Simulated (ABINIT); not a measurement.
# PbI2 (P-3m1): G0W0 with ABINIT, start to end, part 2 of 3

How does a plane-wave GW calculation on PbI2 (P-3m1) run from the first input to the gap?

ABINIT 10.8.3; PBE and many-body steps on it, plane waves. Known limits of the many-body steps: not at the basis limit; no spin-orbit coupling; coarse k mesh.

So far. Step 2 (Ground state): The gap is direct, at (0.000, 0.000, 0.500).

**3. Bands along the symmetry lines**

Level of this step: DFT, PBE, plane waves, norm-conserving pseudopotentials (ABINIT).

The cheap functional maps the bands first; the places of the edges decide which points the dearer methods must see.

Input file run.abi:

```
acell 3*1.0 Angstrom
rprim 
  4.554999999978 0.000000000005 0.000000000000
  -2.277499999993 3.944745714217 0.000000000000
  0.000000000000 0.000000000000 6.977000000000
ntypat 2
znucl 82 53
natom 3
typat 1 2 2
xred 
  0.000000000000 0.000000000000 0.000000000000
  0.333333333333 0.666666666667 0.265000000000
  0.666666666667 0.333333333333 0.735000000000
pp_dirpath "pseudos"
pseudos "Pb.upf, I.upf"
ecut 34
iscf -2
irdden 1
kptopt 0
nkpt 39
kpt 
  0.00000000 0.00000000 0.00000000
  0.12500000 0.00000000 0.00000000
  0.25000000 0.00000000 0.00000000
  0.37500000 0.00000000 0.00000000
  0.50000000 0.00000000 0.00000000
  0.45833333 0.08333333 0.00000000
  0.41666666 0.16666666 0.00000000
  0.37500000 0.25000000 0.00000000
  0.33333333 0.33333333 0.00000000
  0.25000000 0.25000000 0.00000000
  0.16666666 0.16666666 0.00000000
  0.08333333 0.08333333 0.00000000
  0.00000000 0.00000000 0.00000000
  0.00000000 0.00000000 0.12500000
  0.00000000 0.00000000 0.25000000
  0.00000000 0.00000000 0.37500000
  0.00000000 0.00000000 0.50000000
  0.12500000 0.00000000 0.50000000
  0.25000000 0.00000000 0.50000000
  0.37500000 0.00000000 0.50000000
  0.50000000 0.00000000 0.50000000
  0.45833333 0.08333333 0.50000000
  0.41666666 0.16666666 0.50000000
  0.37500000 0.25000000 0.50000000
  0.33333333 0.33333333 0.50000000
  0.25000000 0.25000000 0.50000000
  0.16666666 0.16666666 0.50000000
  0.08333333 0.08333333 0.50000000
  0.00000000 0.00000000 0.50000000
  0.50000000 0.00000000 0.50000000
  0.50000000 0.00000000 0.37500000
  0.50000000 0.00000000 0.25000000
  0.50000000 0.00000000 0.12500000
  0.50000000 -0.00000000 0.00000000
  0.33333333 0.33333333 0.50000000
  0.33333333 0.33333333 0.37500000
  0.33333333 0.33333333 0.25000000
  0.33333333 0.33333333 0.12500000
  0.33333333 0.33333333 0.00000000
istwfk *1
nband 43
nbdbuf 2
tolwfr 1e-08
nstep 40
prtwf 0
prtvol 0
indata_prefix "in"
outdata_prefix "out"
tmpdata_prefix "tmp"
```

Started as:

```console
OMP_NUM_THREADS=1 mpirun -n 8 abinit run.abi > log
```

Numbers of over 12 decimals in the logs are rounded to 6 here.

Log:

```text
.Version 10.8.3 of ABINIT. v10.8.2 released Aug 2026.

 Symmetries : space group P-3 m 1 (#164); Bravais hP (primitive hexag.)
[... echo of the input left out ...]
== DATASET  1 ==================================================================
-   mpi_nproc: 8, omp_nthreads: 1 (-1 if OMP is not activated)

--- !DatasetInfo
iteration_state: {dtset: 1, }
dimensions: {natom: 3, nkpt: 39, mband: 43, nsppol: 1, nspinor: 1, nspden: 1, mpw: 8051, }
cutoff_energies: {ecut:  34.0, pawecutdg:  -1.0, }
electrons: {nelect:   7.20000000E+01, charge:   0.00000000E+00, occopt:   1.00000000E+00, tsmear:   1.00000000E-02, }

 Real(R)+Recip(G) space primitive vectors, cartesian coordinates (Bohr,Bohr^-1):
 R(1)=  8.6077025  0.0000000  0.0000000  G(1)=  0.1161750  0.0670737  0.0000000
 R(2)= -4.3038513  7.4544890  0.0000000  G(2)=  0.0000000  0.1341474  0.0000000
 R(3)=  0.0000000  0.0000000 13.1846192  G(3)=  0.0000000  0.0000000  0.0758460
 Unit cell volume ucvol=  8.4600459E+02 bohr^3
 Angles (23,13,12)=  9.00000000E+01  9.00000000E+01  1.20000000E+02 degrees

 getcut: wavevector=  0.0000  0.0000  0.0000  ngfft=  48  48  72
         ecut(hartree)=     34.000   => boxcut(ratio)=   2.08046

--- Pseudopotential description ------------------------------------------------
- Pb Generated using ONCVPSP code by D. R. Hamann
- 82.00000  22.00000  220131                  znucl, zion, pspdat
12 -101130 3 -1 1692                          pspcod,pspxc,lmax,lloc,mmax
     nproj     2     2     2     1
  pspatm : epsatm=   27.21822286
         --- l  ekb(1:nproj) -->
             0   15.655587    1.914583
             1    7.187683    1.168328
             2    3.424574    0.432546
             3    9.337611
 pspatm: atomic psp has been read  and splines computed

- I Generated using ONCVPSP code by D. R. Hamann
- 53.00000  25.00000  220131                  znucl, zion, pspdat
12 -101130 3 -1 1188                          pspcod,pspxc,lmax,lloc,mmax
     nproj     2     2     2     2
  pspatm : epsatm=   25.72445091
         --- l  ekb(1:nproj) -->
[...]
pspatm: atomic psp has been read  and splines computed

--------------------------------------------------------------------------------

================================================================================
 prteigrs : about to open file out_EIG
 Non-SCF case, kpt    1 (  0.00000  0.00000  0.00000), residuals and eigenvalues=
  8.42E-09  7.66E-09  6.80E-09  2.51E-09  5.58E-09  3.16E-09  7.14E-09  3.06E-09
  5.77E-09  5.05E-09  3.40E-09  6.49E-09  7.05E-09  3.28E-09  4.11E-09  2.04E-09
  3.14E-09  1.74E-09  3.01E-09  6.95E-09  1.51E-09  8.29E-09  6.05E-09  8.35E-09
[...]
-6.2912E+00 -6.2912E+00 -4.9634E+00 -4.3330E+00 -4.3329E+00 -4.3326E+00
 -4.3326E+00 -4.3326E+00 -4.3326E+00 -2.8208E+00 -2.8205E+00 -2.8205E+00
 -1.4621E+00 -1.4620E+00 -1.4620E+00 -1.4608E+00 -1.4608E+00 -1.4605E+00
[...]
4.4206E-01
 Non-SCF case, kpt    3 (  0.25000  0.00000  0.00000), residuals and eigenvalues=
[...]
4.5211E-01
[...]
Non-SCF case, kpt   38 (  0.33333  0.33333  0.12500), residuals and eigenvalues=
[...]
4.8591E-01
 Non-SCF case, kpt   39 (  0.33333  0.33333  0.00000), residuals and eigenvalues=
[...]
5.3366E-02  5.3366E-02  6.0823E-02  8.6484E-02  8.6484E-02  1.2056E-01
  3.0447E-01  3.0447E-01  3.1484E-01  3.8341E-01  4.1125E-01  4.1125E-01
  4.8422E-01

--- !ResultsGS
iteration_state: {dtset: 1, }
comment   : Summary of ground state results
lattice_vectors:
- [  8.6077025,   0.0000000,   0.0000000, ]
- [ -4.3038513,   7.4544890,   0.0000000, ]
- [  0.0000000,   0.0000000,  13.1846192, ]
lattice_lengths: [   8.60770,    8.60770,   13.18462, ]
lattice_angles: [ 90.000,  90.000, 120.000, ] # degrees, (23, 13, 12)
lattice_volume:   8.4600459E+02
convergence: {deltae:  0.000E+00, res2:  0.000E+00, residm:  9.955E-09, diffor:  0.000E+00, }
etotal    :  -8.34903202E+02
entropy   :   0.00000000E+00
fermie    :   1.45742009E-01
cartesian_stress_tensor: null
pressure_GPa: null
xred      :
- [  0.0000E+00,   0.0000E+00,   0.0000E+00, Pb]
- [  3.3333E-01,   6.6667E-01,   2.6500E-01,  I]
- [  6.6667E-01,   3.3333E-01,   7.3500E-01,  I]
cartesian_forces: null
force_length_stats: {min: null, max: null, mean: null, }

 Integrated electronic density in atomic spheres:
 ------------------------------------------------
 Atom  Sphere_radius  Integrated_density
[...]
================================================================================

 ----iterations are completed or convergence reached----

 Mean square residual over all n,k,spin=   49.701E-10; max=  99.547E-10
 reduced coordinates (array xred) for    3 atoms
[...]
cartesian coordinates (angstrom) at end:
    1      0.000000     0.000000     0.000000
    2     -2.67e-12     2.629830     1.848905
    3      2.277500     1.314915     5.128095
 length scales=  1.889726125908  1.889726125908  1.889726125908 bohr
              =  1.000000000000  1.000000000000  1.000000000000 angstroms
 prteigrs : about to open file out_EIG
 Eigenvalues (hartree) for nkpt=  39  k points:
 kpt#   1, nband= 43, wtk=  1.00000, kpt=  0.0000  0.0000  0.0000 (reduced coord)
[...]
kpt#   2, nband= 43, wtk=  1.00000, kpt=  0.1250  0.0000  0.0000 (reduced coord)
[...]
kpt#   3, nband= 43, wtk=  1.00000, kpt=  0.2500  0.0000  0.0000 (reduced coord)
[...]
kpt#  38, nband= 43, wtk=  1.00000, kpt=  0.3333  0.3333  0.1250 (reduced coord)
[...]
0.41404    0.41404    0.48591
 kpt#  39, nband= 43, wtk=  1.00000, kpt=  0.3333  0.3333  0.0000 (reduced coord)
[...]
-0.44584   -0.44578   -0.44578   -0.27386   -0.27386   -0.12944    0.05337    0.05337
   0.06082    0.08648    0.08648    0.12056    0.30447    0.30447    0.31484    0.38341
   0.41125    0.41125    0.48422

== END DATASET(S) ==============================================================
================================================================================

 -outvars: echo values of variables after computation  --------
            nband          43
             nkpt          39
          spgroup         164
 [... the other variables as echoed above ...]

 Calculation completed.
```

Run time: 48 s. Hardware: 8 MPI ranks of Intel Xeon at 2.60GHz (Ice Lake), shared host; peak memory 0.86 GiB.

This step gave:

* gap: 2.234 eV
* k of the valence top: 0, 0, 0.5
* k of the conduction bottom: 0, 0, 0.5
* least direct gap: 2.234 eV

The gap is 2.234 eV, as in the run before at this level.

The electronic bands at the labelled points (eV, zero at the top of the highest filled band):

| point | band 33 | band 34 | band 35 | band 36 | band 37 | band 38 | band 39 | band 40 |
| --- | --- | --- | --- | --- | --- | --- | --- | --- |
| Γ | -1.02 | -0.93 | -0.93 | -0.71 | 2.48 | 3.38 | 3.38 | 6.42 |
| halfway | -1.71 | -0.76 | -0.72 | -0.23 | 2.85 | 3.65 | 3.76 | 5.90 |
| M | -2.08 | -1.56 | -0.77 | -0.38 | 2.89 | 3.72 | 4.76 | 5.13 |
| halfway | -2.29 | -1.50 | -1.29 | -0.50 | 3.61 | 3.98 | 4.70 | 5.60 |
| K | -2.31 | -1.61 | -1.61 | -0.69 | 4.32 | 4.32 | 4.60 | 6.47 |
| halfway | -1.37 | -1.30 | -0.73 | -0.27 | 3.35 | 3.54 | 3.87 | 6.19 |
| Γ | -1.02 | -0.93 | -0.93 | -0.71 | 2.48 | 3.38 | 3.38 | 6.42 |
| halfway | -1.11 | -0.82 | -0.82 | -0.27 | 2.36 | 3.29 | 3.29 | 6.56 |
| A | -1.15 | -0.75 | -0.75 | 0.00 | 2.23 | 3.20 | 3.20 | 6.47 |
| halfway | -1.54 | -1.34 | -0.97 | -0.44 | 3.17 | 3.79 | 4.03 | 6.12 |
| L | -1.73 | -1.34 | -1.14 | -0.66 | 3.25 | 3.77 | 4.17 | 5.86 |
| halfway | -2.19 | -0.92 | -0.84 | -0.38 | 3.39 | 3.71 | 3.99 | 6.40 |
| H | -2.66 | -0.77 | -0.77 | -0.08 | 3.39 | 3.39 | 4.19 | 7.10 |
| halfway | -1.76 | -1.18 | -1.07 | -0.21 | 3.20 | 3.90 | 4.07 | 6.21 |
| A | -1.15 | -0.75 | -0.75 | 0.00 | 2.23 | 3.20 | 3.20 | 6.47 |
| jump to L | -1.73 | -1.34 | -1.14 | -0.66 | 3.25 | 3.77 | 4.17 | 5.86 |
| halfway | -1.99 | -1.12 | -0.94 | -0.73 | 3.12 | 3.94 | 4.19 | 5.47 |
| M | -2.08 | -1.56 | -0.77 | -0.38 | 2.89 | 3.72 | 4.76 | 5.13 |
| jump to H | -2.66 | -0.77 | -0.77 | -0.08 | 3.39 | 3.39 | 4.19 | 7.10 |
| halfway | -2.50 | -1.15 | -1.15 | -0.37 | 3.84 | 3.84 | 4.40 | 6.70 |
| K | -2.31 | -1.61 | -1.61 | -0.69 | 4.32 | 4.32 | 4.60 | 6.47 |

**4. Empty states on the mesh, 3×3×2 mesh, 166 bands**

The sums over transitions need many empty states on a uniform mesh; this step solves for them.

Input file run.abi:

```
acell 3*1.0 Angstrom
rprim 
  4.554999999978 0.000000000005 0.000000000000
  -2.277499999993 3.944745714217 0.000000000000
  0.000000000000 0.000000000000 6.977000000000
ntypat 2
znucl 82 53
natom 3
typat 1 2 2
xred 
  0.000000000000 0.000000000000 0.000000000000
  0.333333333333 0.666666666667 0.265000000000
  0.666666666667 0.333333333333 0.735000000000
pp_dirpath "pseudos"
pseudos "Pb.upf, I.upf"
ecut 34
ngkpt 3 3 2
nshiftk 1
shiftk 0 0 0
kptopt 1
chksymbreak 0
iscf -2
irdden 1
istwfk *1
nband 166
nbdbuf 14
tolwfr 1e-09
nstep 60
prtvol 0
indata_prefix "in"
outdata_prefix "out"
tmpdata_prefix "tmp"
```

Started as:

```console
OMP_NUM_THREADS=1 mpirun -n 6 abinit run.abi > log
```

Log:

```text
.Version 10.8.3 of ABINIT. v10.8.2 released Aug 2026.

 Symmetries : space group P-3 m 1 (#164); Bravais hP (primitive hexag.)
[... echo of the input left out ...]
== DATASET  1 ==================================================================
-   mpi_nproc: 6, omp_nthreads: 1 (-1 if OMP is not activated)

--- !DatasetInfo
iteration_state: {dtset: 1, }
dimensions: {natom: 3, nkpt: 6, mband: 166, nsppol: 1, nspinor: 1, nspden: 1, mpw: 8051, }
cutoff_energies: {ecut:  34.0, pawecutdg:  -1.0, }
electrons: {nelect:   7.20000000E+01, charge:   0.00000000E+00, occopt:   1.00000000E+00, tsmear:   1.00000000E-02, }

 Real(R)+Recip(G) space primitive vectors, cartesian coordinates (Bohr,Bohr^-1):
 R(1)=  8.6077025  0.0000000  0.0000000  G(1)=  0.1161750  0.0670737  0.0000000
 R(2)= -4.3038513  7.4544890  0.0000000  G(2)=  0.0000000  0.1341474  0.0000000
 R(3)=  0.0000000  0.0000000 13.1846192  G(3)=  0.0000000  0.0000000  0.0758460
 Unit cell volume ucvol=  8.4600459E+02 bohr^3
 Angles (23,13,12)=  9.00000000E+01  9.00000000E+01  1.20000000E+02 degrees

 getcut: wavevector=  0.0000  0.0000  0.0000  ngfft=  48  48  72
         ecut(hartree)=     34.000   => boxcut(ratio)=   2.08046

--- Pseudopotential description ------------------------------------------------
- Pb Generated using ONCVPSP code by D. R. Hamann
- 82.00000  22.00000  220131                  znucl, zion, pspdat
12 -101130 3 -1 1692                          pspcod,pspxc,lmax,lloc,mmax
     nproj     2     2     2     1
  pspatm : epsatm=   27.21822286
         --- l  ekb(1:nproj) -->
             0   15.655587    1.914583
             1    7.187683    1.168328
             2    3.424574    0.432546
             3    9.337611
 pspatm: atomic psp has been read  and splines computed

- I Generated using ONCVPSP code by D. R. Hamann
- 53.00000  25.00000  220131                  znucl, zion, pspdat
12 -101130 3 -1 1188                          pspcod,pspxc,lmax,lloc,mmax
     nproj     2     2     2     2
  pspatm : epsatm=   25.72445091
         --- l  ekb(1:nproj) -->
[...]
pspatm: atomic psp has been read  and splines computed

--------------------------------------------------------------------------------

================================================================================
 prteigrs : about to open file out_EIG
 Non-SCF case, kpt    1 (  0.00000  0.00000  0.00000), residuals and eigenvalues=
  5.17E-10  5.44E-10  4.74E-10  1.58E-10  2.03E-10  2.56E-10  2.33E-10  2.07E-10
  2.80E-10  8.94E-10  6.15E-10  7.70E-10  9.65E-11  8.23E-11  8.80E-11  9.04E-11
  9.14E-11  8.96E-11  1.52E-10  1.46E-10  7.19E-11  2.22E-10  1.45E-10  7.47E-10
[...]
1.35E-05  1.35E-05  2.56E-05  4.72E-05  8.28E-05  6.24E-04
 -6.2912E+00 -6.2912E+00 -4.9634E+00 -4.3330E+00 -4.3329E+00 -4.3326E+00
 -4.3326E+00 -4.3326E+00 -4.3326E+00 -2.8208E+00 -2.8205E+00 -2.8205E+00
[...]
2.0110E+00  2.0484E+00  2.0496E+00  2.0710E+00  2.0773E+00  2.0836E+00
  2.0886E+00  2.0887E+00  2.0901E+00  2.0919E+00
 prteigrs : prtvol=0 or 1, do not print more k-points.

--- !ResultsGS
iteration_state: {dtset: 1, }
comment   : Summary of ground state results
lattice_vectors:
- [  8.6077025,   0.0000000,   0.0000000, ]
- [ -4.3038513,   7.4544890,   0.0000000, ]
- [  0.0000000,   0.0000000,  13.1846192, ]
lattice_lengths: [   8.60770,    8.60770,   13.18462, ]
lattice_angles: [ 90.000,  90.000, 120.000, ] # degrees, (23, 13, 12)
lattice_volume:   8.4600459E+02
convergence: {deltae:  0.000E+00, res2:  0.000E+00, residm:  9.973E-10, diffor:  0.000E+00, }
etotal    :  -8.34903202E+02
entropy   :   0.00000000E+00
fermie    :   1.45742009E-01
cartesian_stress_tensor: null
pressure_GPa: null
xred      :
- [  0.0000E+00,   0.0000E+00,   0.0000E+00, Pb]
- [  3.3333E-01,   6.6667E-01,   2.6500E-01,  I]
- [  6.6667E-01,   3.3333E-01,   7.3500E-01,  I]
cartesian_forces: null
force_length_stats: {min: null, max: null, mean: null, }

 Integrated electronic density in atomic spheres:
 ------------------------------------------------
 Atom  Sphere_radius  Integrated_density
[...]
================================================================================

 ----iterations are completed or convergence reached----

 Mean square residual over all n,k,spin=   42.942E-11; max=  99.729E-11
 reduced coordinates (array xred) for    3 atoms
[...]
0.333333333333      0.666666666667      0.265000000000
       0.666666666667      0.333333333333      0.735000000000

 cartesian coordinates (angstrom) at end:
    1      0.000000     0.000000     0.000000
    2     -2.67e-12     2.629830     1.848905
    3      2.277500     1.314915     5.128095
 length scales=  1.889726125908  1.889726125908  1.889726125908 bohr
              =  1.000000000000  1.000000000000  1.000000000000 angstroms
 prteigrs : about to open file out_EIG
 Eigenvalues (hartree) for nkpt=   6  k points:
 kpt#   1, nband=166, wtk=  0.05556, kpt=  0.0000  0.0000  0.0000 (reduced coord)
[...]
1.84973    1.86406    1.86406    1.87060    1.87573    1.89476    1.89476    1.91400
   1.93169    1.93169    1.95933    1.95933    2.01096    2.04838    2.04956    2.07099
   2.07731    2.08355    2.08863    2.08873    2.09014    2.09189
 prteigrs : prtvol=0 or 1, do not print more k-points.

== END DATASET(S) ==============================================================
================================================================================

 -outvars: echo values of variables after computation  --------
            nband         166
             nkpt           6
          spgroup         164
 [... the other variables as echoed above ...]

 Calculation completed.
```

Run time: 70 s. Hardware: 6 MPI ranks; peak memory 0.71 GiB.

Numbers from this step:

```yaml
gap: 2.234 eV
k_of_the_valence_top: 0, 0, 0.5
k_of_the_conduction_bottom: 0, 0, 0.5
least_direct_gap: 2.234 eV
k_points_computed: 6
lowest_point_of_the_top_converged_band_above_the_valence_top: 46.76 eV
```

On this mesh the gap is 2.234 eV.

**5. Screening, 3×3×2 mesh, 152 bands, screening to 106.1 eV**

The RPA dielectric matrix is built and inverted for each q.

This step: RPA screening on PBE, plane waves, norm-conserving pseudopotentials.

run.abi, as its differences from that of step 4:

```diff
@@ -21,10 +21,11 @@
 chksymbreak 0
-iscf -2
-irdden 1
 istwfk *1
-nband 166
-nbdbuf 14
-tolwfr 1e-09
-nstep 60
-prtvol 0
+occopt 1
+irdwfk 1
+optdriver 3
+nband 152
+ecuteps 3.9
+inclvkb 2
+awtr 1
+symchi 1
 indata_prefix "in"
```

Started as:

```console
OMP_NUM_THREADS=1 mpirun -n 8 abinit run.abi > log
```

Log:

```text
.Version 10.8.3 of ABINIT. v10.8.2 released Aug 2026.

 Symmetries : space group P-3 m 1 (#164); Bravais hP (primitive hexag.)
[... echo of the input left out ...]
== DATASET  1 ==================================================================
-   mpi_nproc: 8, omp_nthreads: 1 (-1 if OMP is not activated)

--- !DatasetInfo
iteration_state: {dtset: 1, }
dimensions: {natom: 3, nkpt: 6, mband: 152, nsppol: 1, nspinor: 1, nspden: 1, mpw: 8051, }
cutoff_energies: {ecut:  34.0, pawecutdg:  -1.0, }
electrons: {nelect:   7.20000000E+01, charge:   0.00000000E+00, occopt:   1.00000000E+00, tsmear:   1.00000000E-02, }

 SCREENING: Calculation of the susceptibility and dielectric matrices

 Based on a program developped by R.W. Godby, V. Olevano, G. Onida, and L. Reining.
 Incorporated in ABINIT by V. Olevano, G.-M. Rignanese, and M. Torrent.
.Using double precision arithmetic ; gwpc =  8

[... cell and pseudopotentials left out ...]
--------------------------------------------------------------------------------

 ==== K-mesh for the wavefunctions ====
 Number of points in the irreducible wedge :     6
[... list of points left out ...]
 Together with 12 symmetry operations and time-reversal symmetry
 yields    18 points in the full Brillouin Zone.

 ==== Q-mesh for the screening function ====
 Number of points in the irreducible wedge :     6
[... list of points left out ...]
 Together with 12 symmetry operations and time-reversal symmetry
 yields    18 points in the full Brillouin Zone.

 setmesh: FFT mesh size selected  =    25x   25x   45
          total number of points  =        28125

 vcoul_init : cutoff-mode = AUXILIARY_FUNCTION
 q-points for optical limit:   1
     1)      0.000010    0.000020    0.000030

- screening: taking advantage of time-reversal symmetry
- Maximum band index for partially occupied states nbvw = 36
- Remaining bands to be divided among processors   nbcw = 116
- Number of bands treated by each node ~14

 Number of electrons calculated from density =   72.0000; Expected =   72.0000
 average of density, n =  0.085106
 r_s =    1.4103
 omega_plasma =   28.1407 [eV]

 calculating chi0 at frequencies [eV] :
  1    0.000000E+00    0.000000E+00
  2    0.000000E+00    2.814074E+01

--------------------------------------------------------------------------------
  q-point number  1        q = ( 0.000000, 0.000000, 0.000000) [r.l.u.]
--------------------------------------------------------------------------------
[... chi0 elements left out ...]
 For q-point:  0.000010 0.000020 0.000030
  dielectric constant =   6.0870
  dielectric constant without local fields =   7.5495

  Average fulfillment of the sum rule on Im[epsilon] for q-point    1 :     58.25  [%]
[... wings left out ...]
  q-point number  2        q = ( 0.333333, 0.000000, 0.000000) [r.l.u.]
--------------------------------------------------------------------------------
[... chi0 elements left out ...]
  Average fulfillment of the sum rule on Im[epsilon] for q-point    2 :     63.46  [%]

 [... 4 further q-points ...]
```

Elapsed: 43 s, on 8 MPI ranks; peak memory 2.2 GiB; 5.7 min of CPU time.

Numbers from this step:

```
ε∞ with local fields, on this mesh, along the program's q direction : 6.087
the same without local fields                                       : 7.550
plasma frequency                                                    : 28.14 eV
plane waves in the screening matrix                                 : 299
```

Local fields lower ε∞ by 19 %. On a Γ-centred mesh this coarse the value itself is usually too large, while a short band sum pulls it down.

(Continued in part 3 of 3.)

[Paths, hosts, dates, memory and timing lines, banners, echoed tables and standing remarks are left out of the program output.]

[Logs are printed without paths, hosts, clocks, repeated set-up lines and the standing remarks that a program may print on its own settings, such as how far it seeks lower states.]

[Runs of the session that timed out or met a known fault of the program may be left out.]

[Hosts, paths, dates, database ids (printed as entryN), source tags and the programs' standing remarks are cut or masked in the printed files.]

[G0W0 gaps are taken among the corrected bands and points alone; a level outside them can change the order at an edge.]

[Where the unnamed code stands beside ABINIT at settings called matched, ABINIT's density can come from a denser mesh and the files from another edition; pairs whose starting gaps differed by over 0.03 eV were left out, so agreement reads better than it is.]
